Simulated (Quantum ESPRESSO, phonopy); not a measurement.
# CaF2: zero-point energy against volume, fitted and tested on a withheld row

System: CaF2, 1 Ca and 2 F in the cell, space group Fm-3m. From the study “CaF2 (Fm-3m): a volume series of phonon spectra”.

Method: DFT PBE, scalar-relativistic, plane waves, GBRV ultrasoft pseudopotentials (Quantum ESPRESSO 7.5). Settings shared by all rows: cutoff 45 Ry. The q-mesh is coarse, and the expansion can converge slowly with it.

The table, with one value held back:

| volume (Å³/atom) | zero-point energy (meV/atom) |
| --- | --- |
| 13.512 | 46.913 |
| 13.721 | 45.697 |
| 13.93 | 44.500 |
| 14.139 | 43.330 |
| 14.348 | ? |
| 14.627 | 40.683 |

Q: Fit the rows given and predict the zero-point energy at volume = 14.348 Å³/atom.

**Law.** The zero-point energy is half the sum of ħω, so with a mean Grüneisen parameter its logarithm is a straight line in u = ln(V/14.139). In symbols, ln E_zp = c0 + c1 u, with zero-point energy in meV/atom.

**Fit.** Least squares on 5 rows: the means are -0.0112656 for u and 3.78808 for ln E_zp; the sums about the means are Sxx = 0.00369656 and Sxy = -0.00665185. So c1 = Sxy/Sxx = -1.79947 and c0 = 3.78808 − c1 × (-0.0112656) = 3.76781.

| volume (Å³/atom) | u | ln E_zp | computed | fit | computed − fit |
| --- | --- | --- | --- | --- | --- |
| 13.512 | -0.045359 | 3.8483 | 46.913 | 46.9664 | -0.0534 |
| 13.721 | -0.030009 | 3.8220 | 45.697 | 45.6868 | 0.0102 |
| 13.93 | -0.014892 | 3.7955 | 44.500 | 44.4608 | 0.0392 |
| 14.139 | 0 | 3.7688 | 43.330 | 43.2852 | 0.0448 |
| 14.627 | 0.033932 | 3.7058 | 40.683 | 40.7213 | -0.0383 |

The slope gives a mean γ = −c1 = 1.8, weighted by frequency.

**Prediction.** At volume = 14.348 Å³/atom, u = 0.014674, the fit gives ln E_zp = 3.7414, so the law predicts 42.1572 meV/atom. The computed value is 42.180 meV/atom, 0.0228 above the prediction (0.1 % of it). The row lies between fitted rows, so this is an interpolation.

Wall times in the study that this comes from, which may hold more runs than are used here (PBE, CaF2, cutoff 45 Ry), on shared hosts:

| program | run | atoms | k-mesh | supercell | hardware | runs | wall time |
| --- | --- | --- | --- | --- | --- | --- | --- |
| Quantum ESPRESSO's pw.x | SCF | 3 | 6×6×6 | – | 4 MPI ranks of Arm Neoverse N1 | 1 | 4 s |
| Quantum ESPRESSO's pw.x | cell relaxation | 3 | 8×8×8 | – | 4 MPI ranks of Arm Neoverse N1 | 1 | 31 s |
| Quantum ESPRESSO's pw.x | SCF | 3 | 8×8×8 | – | 4 MPI ranks of Arm Neoverse N1 | 6 | 7 to 9.3 s each |
| Quantum ESPRESSO's ph.x | phonons by linear response | 3 | 8×8×8 | – | 4 MPI ranks of Arm Neoverse N1 | 6 | 1.9 to 2.1 min each |
| Quantum ESPRESSO's pw.x | SCF | 24 in the unit cell | 3×3×3 | 2×2×2 | 2 MPI ranks of Arm Neoverse N1 | 7 | 5.8 to 7.8 min each |

Each time is that of one step. Some steps read the files of earlier runs, which need not all be listed here.

[Hosts, paths, dates, database ids (printed as entryN), source tags and the programs' standing remarks are cut or masked in the printed files.]

[A step with changed settings may run another functional than the one named; its input shows which.]
